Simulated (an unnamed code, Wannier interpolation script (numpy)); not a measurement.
**Strain and the Hall conductivities of LiAu**

Aim: follow the Hall conductivities of LiAu as the cell is strained.

Program: the unnamed code. Level of theory: PBEsol, plane waves, spinors with spin–orbit coupling; Wannier interpolation. Results are calculated unless marked as measured.

Report form: the programs' logs are mostly left out.

## Step 1: Starting point

It takes space group Pm-3m (No. 221, cubic). The conventional cell has a = 3.084 Å, b = 3.084 Å, c = 3.084 Å, α = 90.00°, β = 90.00°, γ = 90.00°. Li has 8 Au at 2.67 Å nearest. Nearest to Au lie 8 Li at 2.67 Å. Farther neighbours are not listed.

The cell is taken from the Materials Project. The cell comes from a database of computed structures and need not be a phase that has been made.

## Step 2: The state with spin–orbit coupling, the unnamed code

A spin Hall current needs spin–orbit coupling here, so the states are spinors from the start. The run fixes the density and the energy scale for the windows of the Wannier step. A path through the zone is solved too, as a test for the model.

File input.yaml:

```yaml
crystal:
  lattice:
    - [3.08394824, 0.0, 0.0]
    - [0.0, 3.08394824, 0.0]
    - [0.0, 0.0, 3.08394824]
  atoms:
    - { symbol: Li, position: [0.0, 0.0, 0.0] }
    - { symbol: Au, position: [0.5, 0.5, 0.5] }
kpoints:
  mp_grid: { grid: [7, 7, 7] }
  band_path:
    path:
      - [0.0, 0.0, 0.0]
      - [0.0, 0.5, 0.0]
      - [0.5, 0.5, 0.0]
      - [0.0, 0.0, 0.0]
      - [0.5, 0.5, 0.5]
      - [0.0, 0.5, 0.0]
    npoints: 15
scf:
  occupations: { method: fermi_dirac, width: 0.05 }
  n_extra_bands: 16
  max_iter: 120
hamiltonian:
  xc: pbesol
magnetization:
  noncollinear: true
  spin_orbit: true
output:
  write_bands: true
  eigenvalues: true
checkpoint:
  write: ck
```

Command:

```console
$ dft run input.yaml --threads 4 --pin off --max-ram 9216MiB --backend cpu --events-out ev --progress --plain --runs-dir out
```

Elapsed: 4.5 s, on 4 threads of Intel Xeon Platinum 8488C (Sapphire Rapids), shared host; peak memory 0.44 GiB; 12 s of CPU time.

Read from the output:

- Fermi energy: 13.07 eV

The run, held to time reversal, converged; its Fermi energy lies at 13.07 eV on this program's zero.

## Step 3: Wannier functions

The dense sums are done on a tight-binding model made from this coarse mesh. The frozen window covers the Fermi energy, where the model has to be best; the outer window reaches high to give the trial orbitals states to project on.

Trial orbitals: Li 2s, Li 2p, Au 6s, Au 6p and Au 5d (26 spinor functions). The windows are counted from the Fermi energy of the run before: outer to 41.5 eV above it, frozen to 3.0 eV.

input.yaml, the sections that differ from step 2:

```yaml
kpoints:
  mp_grid: { grid: [7, 7, 7] }
checkpoint:
  read: ck
output:
  wannier:
    kmesh: [5, 5, 5]
    projections:
      - { species: Li, l: s, shell: 2 }
      - { species: Li, l: p, shell: 2 }
      - { species: Au, l: s, shell: 6 }
      - { species: Au, l: p, shell: 6 }
      - { species: Au, l: d, shell: 5 }
    seedname: w
    disentanglement: { window: [5.08, 54.6], frozen_window: [5.08, 16.07] }
# crystal, scf, hamiltonian, magnetization: as in step 2
```

It took 8.6 s on 4 threads; peak memory 0.68 GiB.

The run warns that some states missed the solver's threshold; the test on the path below shows whether that reached the model.

The run wrote the overlaps, projections and energies for the next step.

## Step 4: Interpolation on dense meshes

The spin Berry curvature peaks sharply where spin–orbit coupling splits states near the Fermi energy, so the sum is repeated on finer meshes, and a temperature smooths the occupation step.

A script picks the subspace from the projections, lowers the spread by a short descent, and takes spin and orbital operators from the orthonormalised projections. Pairs of states closer than 0.02 eV are damped in the spin and orbital sums (the key broadening serves the optics alone). Meshes are rounded to multiples of the Wannier mesh, and the results are averaged over the point group, which imposes its zeros and equalities. The tops of the windows are set anew from the energies on the Wannier mesh. The key l_leaves_out drops the listed p shells from the orbital operator. 

File berry.in:

```
seed = w
model = projections
fermi_energy = 13.07351
temperature = 300
threads = 4
electrons = 12
meshes = 30 30 30  70 70 70  100 100 100
reduce_mesh = true
outer_window = 5.08 53.72
frozen_window = 5.08 16.07
subspace_iterations = 15
spread_steps = 150
start = atomic
l_leaves_out = 2 4  # p shells of the metals
broadening = 0.1
bands_file = bands.tsv
path = 0 0 0  0 0.5 0  0.5 0.5 0  0 0 0  0.5 0.5 0.5  0 0.5 0
check_window = 1.5
```

Command:

```console
$ python berry.py berry.in
```

The job ended after 56 s (4 threads; peak memory 0.37 GiB; 3.1 min of CPU time).

The model misses the run's bands near the Fermi energy by more than 50 meV r.m.s. or 400 meV, so its sums are not taken as properties.

Read from the output:

```yaml
least_singular_value_of_the_projections: 0.04855
miss_along_the_path_near_the_fermi_energy_r_m_s: 0.05288 eV
miss_along_the_path_near_the_fermi_energy_largest: 0.1142 eV
```

## Step 5: SCF on spinors, the unnamed code

The cell is changed (volume strain -0.030, counted from the unstrained cell), and the chain is run anew.

The cell differs from the one that the last finished run ended in (a 3.084 → 3.053 Å, b 3.084 → 3.053 Å, c 3.084 → 3.053 Å).

input.yaml, the sections that differ from step 3:

```yaml
crystal:
  lattice:
    - [3.05279512, 0.0, 0.0]
    - [0.0, 3.05279512, 0.0]
    - [0.0, 0.0, 3.05279512]
  atoms:
    - { symbol: Li, position: [0.0, 0.0, 0.0] }
    - { symbol: Au, position: [0.5, 0.5, 0.5] }
kpoints:
  mp_grid: { grid: [7, 7, 7] }
  band_path:
    path:
      - [0.0, 0.0, 0.0]
      - [0.0, 0.5, 0.0]
      - [0.5, 0.5, 0.0]
      - [0.0, 0.0, 0.0]
      - [0.5, 0.5, 0.5]
      - [0.0, 0.5, 0.0]
    npoints: 15
output:
  write_bands: true
  eigenvalues: true
checkpoint:
  write: ck
# scf, hamiltonian, magnetization: as in step 3
```

Command:

```console
$ dft run input.yaml --threads 4 --pin off --max-ram 9216MiB --backend cpu --events-out ev --progress --plain --runs-dir out
```

The job ended after 4.4 s (4 threads; peak memory 0.44 GiB).

This step gave:

```
Fermi energy : 13.63 eV
```

The run, held to time reversal, converged; its Fermi energy lies at 13.63 eV on this program's zero.

## Step 6: Overlaps and projections

The Wannier step is made anew for this run.

Trial orbitals: Li 2s, Li 2p, Au 6s, Au 6p and Au 5d (26 spinor functions). The windows are counted from the Fermi energy of the run before: outer to 42.4 eV above it, frozen to 3.0 eV.

input.yaml, the sections that differ from step 5:

```yaml
kpoints:
  mp_grid: { grid: [7, 7, 7] }
checkpoint:
  read: ck
output:
  wannier:
    kmesh: [5, 5, 5]
    projections:
      - { species: Li, l: s, shell: 2 }
      - { species: Li, l: p, shell: 2 }
      - { species: Au, l: s, shell: 6 }
      - { species: Au, l: p, shell: 6 }
      - { species: Au, l: d, shell: 5 }
    seedname: w
    disentanglement: { window: [5.44, 56.01], frozen_window: [5.44, 16.63] }
# crystal, scf, hamiltonian, magnetization: as in step 5
```

The job ended after 7.9 s (4 threads; peak memory 0.7 GiB).

The run warns that some states missed the solver's threshold; the test on the path below shows whether that reached the model.

The run wrote the overlaps, projections and energies for the next step.

## Step 7: Berry-phase sums

The script again builds its own model from the overlaps and sums it.

File berry.in:

```
seed = w
model = projections
fermi_energy = 13.62974
temperature = 300
threads = 4
electrons = 12
meshes = 30 30 30  70 70 70  105 105 105
reduce_mesh = true
outer_window = 5.44 54.97
frozen_window = 5.44 16.63
subspace_iterations = 15
spread_steps = 150
start = atomic
broadening = 0.05
bands_file = bands.tsv
path = 0 0 0  0 0.5 0  0.5 0.5 0  0 0 0  0.5 0.5 0.5  0 0.5 0
check_window = 1.5
```

Command:

```console
$ python berry.py berry.in
```

Wall time 54 s (4 threads); peak memory 0.36 GiB; 3 min of CPU time.

The model misses the run's bands near the Fermi energy by more than 50 meV r.m.s. or 400 meV, so its sums are not taken as properties.

Read from the output:

```
least singular value of the projections            : 0.04536
miss along the path near the Fermi energy, r.m.s.  : 0.05439 eV
miss along the path near the Fermi energy, largest : 0.1176 eV
```

## Step 8: The state with spin–orbit coupling, the unnamed code

The cell is changed (axial strain -0.040, counted from the unstrained cell), and the chain is run anew.

The cell differs from the one that the last finished run ended in (a 3.053 → 3.148 Å, b 3.053 → 3.148 Å, c 3.053 → 2.961 Å).

input.yaml, the sections that differ from step 6:

```yaml
crystal:
  lattice:
    - [3.14754149, 0.0, 0.0]
    - [0.0, 3.14754149, 0.0]
    - [0.0, 0.0, 2.96059031]
  atoms:
    - { symbol: Li, position: [0.0, 0.0, 0.0] }
    - { symbol: Au, position: [0.5, 0.5, 0.5] }
kpoints:
  mp_grid: { grid: [7, 7, 7] }
  band_path:
    path:
      - [0.0, 0.0, 0.0]
      - [0.0, 0.5, 0.0]
      - [0.5, 0.5, 0.0]
      - [0.0, 0.0, 0.0]
      - [0.0, 0.0, 0.5]
      - [0.0, 0.5, 0.5]
    npoints: 15
output:
  write_bands: true
  eigenvalues: true
checkpoint:
  write: ck
# scf, hamiltonian, magnetization: as in step 6
```

Command:

```console
$ dft run input.yaml --threads 4 --pin off --max-ram 9216MiB --backend cpu --events-out ev --progress --plain --runs-dir out
```

It took 3.6 s on 4 threads; peak memory 0.49 GiB.

Read from the output:

| Quantity | Value |
| --- | --- |
| Fermi energy | 13.03 eV |

The run, held to time reversal, converged; its Fermi energy lies at 13.03 eV on this program's zero.

## Step 9: Wannier functions

Trial orbitals: Li 2s, Li 2p, Au 6s, Au 6p and Au 5d (26 spinor functions). The windows are counted from the Fermi energy of the run before: outer to 41.5 eV above it, frozen to 3.0 eV.

input.yaml, the sections that differ from step 8:

```yaml
kpoints:
  mp_grid: { grid: [7, 7, 7] }
checkpoint:
  read: ck
output:
  wannier:
    kmesh: [4, 4, 5]
    projections:
      - { species: Li, l: s, shell: 2 }
      - { species: Li, l: p, shell: 2 }
      - { species: Au, l: s, shell: 6 }
      - { species: Au, l: p, shell: 6 }
      - { species: Au, l: d, shell: 5 }
    seedname: w
    disentanglement: { window: [5.07, 54.56], frozen_window: [5.07, 16.03] }
# crystal, scf, hamiltonian, magnetization: as in step 8
```

Elapsed: 9.1 s, on 4 threads; peak memory 0.6 GiB; 27 s of CPU time.

The run warns that some states missed the solver's threshold; the test on the path below shows whether that reached the model.

The run wrote the overlaps, projections and energies for the next step.

## Step 10: Interpolation on dense meshes

File berry.in:

```
seed = w
model = projections
fermi_energy = 13.03145
temperature = 300
threads = 4
electrons = 12
meshes = 24 24 30  52 52 65  76 76 95
reduce_mesh = true
outer_window = 5.07 53.92
frozen_window = 5.07 16.03
subspace_iterations = 15
spread_steps = 150
start = atomic
l_leaves_out = 2 4  # p shells of the metals
broadening = 0.2
bands_file = bands.tsv
path = 0 0 0  0 0.5 0  0.5 0.5 0  0 0 0  0 0 0.5  0 0.5 0.5
check_window = 1.5
```

Command:

```console
$ python berry.py berry.in
```

Run time: 41 s. Hardware: 4 threads; peak memory 0.24 GiB.

The model misses the run's bands near the Fermi energy by more than 50 meV r.m.s. or 400 meV, so its sums are not taken as properties.

Read from the output:

| Quantity | Value |
| --- | --- |
| least singular value of the projections | 0.04599 |
| miss along the path near the Fermi energy, r.m.s. | 0.05120 eV |
| miss along the path near the Fermi energy, largest | 0.1211 eV |

## Step 11: Results

- comparison: none obtained

Fewer than two runs gave values that stand (unstrained: the model missed its limits, volume strain -0.030: the model missed its limits and axial strain -0.040: the model missed its limits), so the series gives no comparison.

[Logs and program files are shortened in this print: banners, set-up blocks, solver, clock and traceback lines can be left out without a mark of their own.]

[Logs are printed without paths, hosts, clocks, repeated set-up lines and the standing remarks that a program may print on its own settings, such as how far it seeks lower states.]

[Hosts, paths, dates, database ids (printed as entryN), source tags and the programs' standing remarks are cut or masked in the printed files.]

[Where a cell is said to come from a database of computed structures, the database is the Materials Project.]

[Lattice constants of own cells that a recipe calls measured were typed without a cited source.]
